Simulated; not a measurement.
# BiBrO (P4/nmm):H_i (+1), local modes and isotope shifts

Aim: the vibrational modes that H_i brings to BiBrO (P4/nmm) at charge +1. Model: a cell of 48 host atoms with 1 H put in, relaxed beforehand.

Program: an electronic-structure code. Level of theory: plane-wave PAW DFT, r2SCAN; finite-displacement force constants among the atoms nearest to a defect, the others at rest. Results are calculated unless marked as measured.

## (1) Set-up

The cell holds 49 atoms: 16 Bi, 16 Br, 16 O and 1 H. Its edges and angles: a = 11.104 Å, b = 11.104 Å, c = 8.541 Å, α = 90.0°, β = 90.0°, γ = 90.0°. It derives from BiBrO (space group P4/nmm). Nearest the centre at fractional (0.501, 0.375, 0.428): H49 at 0.59 Å, Br8 at 1.38 Å, Br29 at 2.15 Å, Bi27 at 2.87 Å, Br43 at 3.24 Å, Br31 at 3.25 Å, Br18 at 3.74 Å, Br6 at 3.75 Å. The cell carries charge +1.

The cell's shortest repeat is 8.5 Å.

## (2) Vibrational modes, charge +1

Displacing only the atoms next to the defect is far cheaper than the whole cell and serves for modes that stay there; each atom costs up to six self-consistent solves.

The 9 atoms nearest to the defect's light atom are displaced in turn, the others stay at rest.

File phon.qp1/input.yaml:

```yaml
crystal:
  lattice:
    - [7.85158161, 7.85158161, 0.0]
    - [-7.85158161, 7.85158161, 0.0]
    - [0.0, 0.0, 8.54054764]
  atoms:
    - { symbol: Bi, position: [0.12632884352, 0.12291021063, 0.85256155693] }
    - { symbol: Bi, position: [0.37099817266, 0.37426906558, 0.859388931] }
    - { symbol: Bi, position: [0.11818862372, 0.37430993028, 0.14476825618] }
    - { symbol: Bi, position: [0.37509871945, 0.1200055787, 0.1428325812] }
    - { symbol: Br, position: [0.12267982449, 0.3742994467, 0.66715841572] }
    - { symbol: Br, position: [0.3724124723, 0.12169719378, 0.66581483933] }
    - { symbol: Br, position: [0.12441003133, 0.12435294653, 0.33105505634] }
    - { symbol: Br, position: [0.38542855165, 0.3743781312, 0.36691014686] }
    - { symbol: O, position: [-0.00013492645, -0.00075457265, -0.0017982888] }
    - { symbol: O, position: [0.25031675473, 0.24991459347, 0.0025467676] }
    - { symbol: O, position: [-0.00020773274, 0.25130372279, -0.00188941865] }
    - { symbol: O, position: [0.25055311898, -0.00074054647, -0.00065895198] }
    - { symbol: Bi, position: [0.12631973595, 0.62565808762, 0.85253835481] }
    - { symbol: Bi, position: [0.37420945748, 0.87429035158, 0.84942512323] }
    - { symbol: Bi, position: [0.123279875, 0.87427397834, 0.1457860024] }
    - { symbol: Bi, position: [0.37509956616, 0.62858489862, 0.14278771812] }
    - { symbol: Br, position: [0.12507195279, 0.87431903516, 0.66570939307] }
    - { symbol: Br, position: [0.37242420379, 0.62703845309, 0.6657942415] }
    - { symbol: Br, position: [0.1244491822, 0.62422771065, 0.33104036115] }
    - { symbol: Br, position: [0.37590109009, 0.8743576797, 0.33022196773] }
    - { symbol: O, position: [-0.00019787472, 0.49721627081, -0.00188678362] }
    - { symbol: O, position: [0.2505520971, 0.74935833947, -0.00070336127] }
    - { symbol: O, position: [-0.00013172016, 0.74928874378, -0.00182198171] }
    - { symbol: O, position: [0.25031040656, 0.49870108042, 0.00257651811] }
    - { symbol: Bi, position: [0.6246082952, 0.12026256322, 0.85336721302] }
    - { symbol: Bi, position: [0.88123222037, 0.37425269097, 0.85114975951] }
    - { symbol: Bi, position: [0.62887902289, 0.37427843815, 0.13695851161] }
    - { symbol: Bi, position: [0.87339434581, 0.12287453722, 0.14382753412] }
    - { symbol: Br, position: [0.61461312811, 0.37438616585, 0.63152476322] }
    - { symbol: Br, position: [0.87527525033, 0.12439349455, 0.66537728718] }
    - { symbol: Br, position: [0.62730163964, 0.12178270945, 0.33057270081] }
    - { symbol: Br, position: [0.87683724295, 0.37429755366, 0.32912366154] }
    - { symbol: O, position: [0.49983682972, -0.00078575978, -0.00181338789] }
    - { symbol: O, position: [0.74936270944, 0.24990920064, -0.00609882871] }
    - { symbol: O, position: [0.49978206291, 0.25018387535, -0.00173640449] }
    - { symbol: O, position: [0.7491821457, -0.00073038992, -0.00301174994] }
    - { symbol: Bi, position: [0.62457352656, 0.62833157145, 0.85335916968] }
    - { symbol: Bi, position: [0.87637405333, 0.87427544728, 0.85067144917] }
    - { symbol: Bi, position: [0.6254861973, 0.8743056728, 0.14673083837] }
    - { symbol: Bi, position: [0.87332508157, 0.6256803963, 0.14378508604] }
    - { symbol: Br, position: [0.62379336306, 0.87436250993, 0.66612742246] }
    - { symbol: Br, position: [0.87528780484, 0.62425984117, 0.66536882485] }
    - { symbol: Br, position: [0.62732842127, 0.62692765767, 0.33059808819] }
    - { symbol: Br, position: [0.87475448655, 0.87433958274, 0.3307004848] }
    - { symbol: O, position: [0.49979937691, 0.49851515709, -0.00175776313] }
    - { symbol: O, position: [0.74919201858, 0.74936447153, -0.00297375192] }
    - { symbol: O, position: [0.49984074962, 0.74950102385, -0.00183332643] }
    - { symbol: O, position: [0.74937387208, 0.4987241475, -0.00612530054] }
    - { symbol: H, position: [0.49929172738, 0.37446761386, 0.49754990364] }
  host:
    repeats: [2, 2, 1]
    atoms:
      - { symbol: Bi, position: [0.25, 0.25, 0.85403225] }
      - { symbol: Bi, position: [0.75, 0.75, 0.85403225] }
      # ... 10 more atoms of the perfect host
total_charge: 1
basis:
  ecutwfc: 500
  xc_grid: 2
hamiltonian:
  xc: r2scan
kpoints:
  mp_grid: { grid: [1, 1, 1] }
scf:
  occupations: { method: fermi_dirac, width: 0.01 }
  max_iter: 100
output: {}
checkpoint:
  read: "../qp1.relax_smeared.run"
  write: "../phon.qp1.run"
  compress: false
  write_wavefunctions: false
  write_every: 100000
phonons:
  supercell: [1, 1, 1]
  displaced_sites: [1, 5, 7, 17, 26, 28, 30, 42, 48]
```

Run with:

```
dft run input.yaml --threads 4 --pin off --max-ram 7536MiB --backend cpu --events-out ev --progress --plain --runs-dir out
```

Numbers of over 12 decimals in the logs are rounded to 6 here.

The log of the run:

```text
[... repeated set-up lines and file paths are left out, and long positions are rounded to six places ...]
Warning: basis.xc_grid 2: finite-displacement phonons take 5 at the least, and a number is run as typed, so the frequencies can be off [figures from the program's tests cut]
Engine: dft, x86_64-unknown-linux-gnu
Pseudopotentials: kind: paw
Pseudopotential: Bi, paw, valence charge 15, recommended cutoff 500 eV (meta_gga), Bi.paw
Pseudopotential: Br, paw, valence charge 7, recommended cutoff 500 eV (meta_gga), Br.paw
Pseudopotential: O, paw, valence charge 6, recommended cutoff 500 eV (meta_gga), O.paw
Pseudopotential: H, paw, valence charge 1, recommended cutoff 500 eV (meta_gga), H.paw
Functional definition: r2SCAN
  parameter k0 = 0.174
  parameter k1 = 0.065
  parameter a1 = 4.9479
  exchange = r2scan_x(k0 = k0, k1 = k1, a1 = a1)
  correlation = r2scan_c
Crystal: 49 atoms, lattice volume = 1053.004 Å³
Basis set: ecut = 500 eV, 26743 PW (Γ), exchange–correlation on 162×162×128 points (8 copies of the dense FFT grid, shifted against one another)
Bands: 273, of which v1, the nominal top of the filled ones, is band 224 counted from 1 (223 counted from 0)
Symmetry: 1 space group operations
k-points: 1
Non-local potential: Bi, projectors of the file, l = 0: 2, l = 1: 2, l = 2: 2, l = 3: 2
Non-local potential: Br, projectors of the file, l = 0: 2, l = 1: 2, l = 2: 2
Non-local potential: O, projectors of the file, l = 0: 2, l = 1: 2, l = 2: 1
Non-local potential: H, projectors of the file, l = 0: 2, l = 1: 1
PAW form: soft (Blöchl's): semilocal exchange-correlation on the pseudo side does not see the compensation charge
PAW frozen core: Bi, regenerated for the run's functional (the file was generated under x = pbe(κ = 0.804, μ = 0.219515), c = pbe(β = 0.066725))
PAW frozen core: Br, regenerated for the run's functional (the file was generated under x = pbe(κ = 0.804, μ = 0.219515), c = pbe(β = 0.066725))
PAW frozen core: O, regenerated for the run's functional (the file was generated under x = pbe(κ = 0.804, μ = 0.219515), c = pbe(β = 0.066725))
PAW one-centre angular grid: Bi, 590 points (default); XC on 160 Gauss nodes
PAW one-centre angular grid: Br, 302 points (default); XC on 160 Gauss nodes
PAW one-centre angular grid: O, 302 points (default); XC on 160 Gauss nodes
PAW one-centre angular grid: H, 302 points (default); XC on 160 Gauss nodes
Initial density: read from a saved state, or passed on in memory by an earlier SCF of this step, an earlier step, the calling program or the single point that the run made first
Initial wavefunctions: those read from a saved state, or passed on in memory by an earlier step or the calling program
Functional: x = r2scan, c = r2scan; τ floored in thin density (d = 2e-4 eV/Å³)
iter 1 solved again at ethr=1.54e-12 eV; its pass at ethr=3.10e-3 eV (dr2=6.88e-9 eV) is discarded
SCF iter   1: F=—  HF=-252399.885955 eV  |F-HF|=—  |Δ(HF+E_count)|=         —  Δρ=8.03e-7  dr2=6.71e-9  dr2_τ=4.78e-10  ethr=1.54e-12  ⟨swp⟩=3.0  Hψ=993  notcnv=0
preconditioner: auto → Resta (q_TF=auto, 2.366 Å⁻¹)  ε∞=3.0  [insulator: Δε(μ)=2.882 eV  Ē_g=17.321 eV  σ=0.010 eV  W_gap=1.00  n_scr=238 (ndim 8)  ℏωp=24.2 eV  f_vac=0.042  D(μ)=0.00/eV (n_scr^D=0)  ε∞_Penn≈3.0]
SCF iter   2: F=—  HF=-252399.885955 eV  |F-HF|=—  |Δ(HF+E_count)|=   3.32e-9  Δρ=5.02e-7  dr2=2.74e-9  dr2_τ=2.15e-10  ethr=1.50e-12  ⟨swp⟩=2.0  Hψ=363  notcnv=0
SCF iter   3: F=—  HF=-252399.885955 eV  |F-HF|=—  |Δ(HF+E_count)|=   3.14e-9  Δρ=4.60e-7  dr2=2.39e-9  dr2_τ=3.12e-10  ethr=1.00e-12  ⟨swp⟩=2.0  Hψ=401  notcnv=0
SCF iter   4: F=—  HF=-252399.885955 eV  |F-HF|=—  |Δ(HF+E_count)|=  2.04e-10  Δρ=5.08e-8  dr2=2.80e-11  dr2_τ=7.32e-11  ethr=1.00e-12  ⟨swp⟩=4.0  Hψ=1174  notcnv=0
[...]
SCF 10 converged in 4 iterations: F = -252399.885947 eV  dr2 = 9.72e-13
[...]
SCF 11 converged in 8 iterations: F = -252399.885944 eV  dr2 = 1.34e-12
[...]
SCF 12 converged in 3 iterations: F = -252399.885950 eV  dr2 = 5.58e-12
[...]
SCF 13 converged in 8 iterations: F = -252399.885946 eV  dr2 = 1.96e-12
[...]
SCF 14 converged in 4 iterations: F = -252399.885944 eV  dr2 = 7.70e-13
[...]
SCF 52 converged in 4 iterations: F = -252399.885929 eV  dr2 = 5.57e-12
[...]
SCF 53 converged in 9 iterations: F = -252399.885927 eV  dr2 = 4.65e-12
[...]
SCF 54 converged in 4 iterations: F = -252399.885924 eV  dr2 = 5.58e-12
[...]
SCF 55 converged in 9 iterations: F = -252399.885924 eV  dr2 = 8.39e-13
[...]
SCF 56 converged in 5 iterations: F = -252399.885916 eV  dr2 = 6.84e-13
SCF converged after 2 iterations
Free energy (F): -252399.885955 eV
Harris-Foulkes:  -252399.885955 eV  (|F-HF|=8.73e-11)
Internal energy: -252399.885955 eV  (E = F + TS)
E sigma→0 (E₀):  -252399.885955 eV
Fermi energy:    7.747880 eV
--- Per-component energies (eV) ---
  E_band       = -2482.107560
  E_kinetic    = 9764.361159
  E_local      = -48221.611627  (includes V_loc(G=0)·N_el)
  E_nonlocal   = 10931.804203
  E_hartree    = 18107.574301
  E_xc         = -7460.985902
  E_vxc        = -6041.556030  (∫ρ·V_xc dr)
  E_paw        = -209897.920310  (= ΣΔE_a)
  E_vpaw       = -5496.452539  (= ΣTr[D̂ρ^β])
  E_aug_tail   = 0.011287  (compensation charges beyond the density's cutoff)
  E_vtau       = 366.187470  (kinetic-family band-sum trace: ∫τ·v_τ [+ j·A + Jᵃ·Aᵃ] dr)
  E_ewald      = -25634.085667
  E_core_change = 10.966601  (= ΣΔE_core)
  E_smearing   = -0.000000  (= −TS)
  E_closure    = -0.000000  (closes the sum)
  E_deformation_potential = 13.531877  (in the stress; not in F)
  Σ components = -252399.885955   (vs F -252399.885955, Δ=0.00e0)
--- Forces (eV/Å), atoms counted from 1 ---
  atom   1  Bi    -0.00128116     0.00058898    -0.00155227
  atom   2  Bi     0.00091594     0.00246694    -0.00066666
  [... 3 atoms left out ...]
  atom   6  Br     0.00010057    -0.00124394     0.00046626
  [... 1 atom left out ...]
  atom   8  Br    -0.00130775    -0.00076876     0.00039813
  [... 9 atoms left out ...]
  atom  18  Br    -0.00083830    -0.00017793     0.00103718
  [... 8 atoms left out ...]
  atom  27  Bi    -0.00162259     0.00050843     0.00150422
  [... 1 atom left out ...]
  atom  29  Br    -0.00039043    -0.00019776    -0.00236899
  [... 1 atom left out ...]
  atom  31  Br     0.00142051    -0.00031194     0.00013563
  [... 3 atoms left out ...]
  atom  35  O      0.00267425    -0.00086736    -0.00129913
  [... 7 atoms left out ...]
  atom  43  Br    -0.00047373     0.00122961    -0.00051883
  [... 1 atom left out ...]
  atom  45  O     -0.00047432     0.00121882    -0.00146598
  [... 3 atoms left out ...]
  atom  49  H      0.00134531    -0.00037098     0.00427818
  max |Σ_I F_I| component: 1.60e-3 eV/Å
--- Band table (eV) ---
  k-point 0: bands = ["-16.6275", "-16.6032", "-16.5942", "-16.5909", [... 265 left out ...] "13.1112", "13.3884", "13.5629", "13.7746"]
--- Phonons: 54 displaced members + reference (amplitude 0.0025 Å, Σ member SCF iterations 323) ---
  symmetry images taken by strict's conditions (phonons.symmetry_images: auto; settled by no image being taken that strict refuses)
  force constants formed among 9 of 49 sites (Bi 1, Br 5, Br 7, Br 17, Bi 26, Br 28, Br 30, Br 42, H 48); the other 40 at rest. The modes move the named sites alone.
  the frequencies, the zero-point energy and the sums are of the block with the acoustic sum rule laid on its rows. Row sums over every site: 1.3e-2 eV/Å² at the most
  transpose residual: 1.6e-4 eV/Å²
  largest component of a force at the reference: 4.3e-3 eV/Å on a named site, 4.5e-3 eV/Å on a site at rest
  frequencies among the named sites at Γ of the cell (cm⁻¹): 48.24 67.16 71.70 75.67 79.69 80.71 84.12 88.98 90.05 91.72 92.41 92.75 93.93 96.68 98.97 103.58 104.75 105.76 107.71 120.95 124.61 124.73 131.76 208.11 619.16 698.13 776.74
  unstable modes among the named sites: 0
  frequencies as built, with no sum rule (cm⁻¹): 48.15 67.00 71.51 75.55 79.59 80.70 84.06 88.92 90.00 91.68 92.41 92.71 93.88 96.65 98.92 103.55 104.75 105.73 107.70 120.93 124.60 124.73 131.77 208.07 619.11 698.07 776.58
  zero-point energy: 0.277648 eV/cell   skipped modes (ω ≤ 0): 0
  not written: the harmonic force-constant file, the file of eigenvectors (these modes' are written with the force constants), the density of states and the dispersion, which are of every site
```

It took 4 min on 4 threads of Intel Xeon 6975P-C (Granite Rapids), shared host; peak memory 1.8 GiB.

Reading the cycles: dr2 is the Hartree energy of the density residual (eV), the measure of convergence; HF is the Harris–Foulkes estimate of the energy, which meets the free energy F at convergence.

Frequencies (cm⁻¹): 48, 67, 72, 76, 80, 81, 84, 89, 90, 92, 92, 93, 94, 97, 99, 104, 105, 106, 108, 121, 125, 125, 132, 208, 619, 698, 777.

The highest modes, neighbours within 0.3 cm⁻¹ together, with the atoms that hold the largest share of the mass-weighted motion:

```tsv
mode (cm⁻¹)	modes	mostly on	share
777	1	H49	0.99
698	1	H49	1.00
619	1	H49	0.99
208	1	2 Br atoms	0.99
132	1	2 Bi atoms	0.95
125	2	2 Bi atoms	0.88
121	1	2 Bi atoms	0.77
108	1	4 Br atoms	0.84
106	1	6 Br atoms	0.92
105	1	4 Br atoms	0.71
104	1	4 Br atoms	0.78
```

Displacements in the mode at 777 cm⁻¹, the longest set to 1:

```tsv
atom	x	y	z
H49	-0.56	-0.56	-0.61
```

The same force constants with one atom's mass changed (harmonic; one of equivalent atoms and modes; a selection: the three modes with most weight on each atom were tried, and rows pass where the shift fits the atom's share). 0.113 u is the muon, whose zero-point motion makes the harmonic value poor.

```tsv
atom	mass (u)	new mass (u)	mode (cm⁻¹)	with the new mass (cm⁻¹)	old over new
H49	1.008	0.113	777	2307	0.337
H49	1.008	0.113	698	2079	0.336
H49	1.008	0.113	619	1840	0.336
H49	1.008	2.014	777	552	1.407
H49	1.008	2.014	698	494	1.412
H49	1.008	2.014	619	440	1.409
H49	1.008	3.016	777	453	1.714
H49	1.008	3.016	698	405	1.725
H49	1.008	3.016	619	360	1.718
```

## (3) Summary of results

```
atoms displaced      : 9
highest modes        : 777, 698, 619, 208 cm⁻¹
highest mode lies on : H49, share 0.99
```

What this shows: The highest mode among the displaced atoms lies at 777 cm⁻¹, with a share of 0.99 on H49. More than 3 % above the host's highest zone-centre mode (501 cm⁻¹, from a linear-response run of the host's unit cell, which may be at another functional or a lower cutoff, so it is good to some per cent) lie 777 cm⁻¹ (H49), 698 cm⁻¹ (H49), 619 cm⁻¹ (H49). A mode above the host's spectrum can't spread into the crystal, and holding atoms can only lower the highest mode, so that one is local unless the host has higher modes off the zone centre. In the relaxed cell the nearest neighbours of H49 are Br8 at 1.69 Å, Br29 at 1.72 Å and Bi27 at 3.40 Å. Deuterium moves the 777 cm⁻¹ mode to 552 cm⁻¹, a ratio of 1.407 against √2 = 1.414 for a hydrogen on a fixed wall. Limits: harmonic modes at zero temperature, the far atoms held, one cell of 49 atoms sampled at the zone centre, and r2SCAN's own bond lengths, which move frequencies by a few per cent. The run warns that the grid of the exchange–correlation energy is coarse for finite displacements.

[Logs are printed without paths, hosts, clocks, repeated set-up lines and the standing remarks that a program may print on its own settings, such as how far it seeks lower states.]

[Hosts, paths, dates, database ids (printed as entryN), source tags and the programs' standing remarks are cut or masked in the printed files.]

[For some hosts the program warned that the k-mesh of the response run may be too coarse for force constants and the static dielectric constant; such warnings are not shown here.]
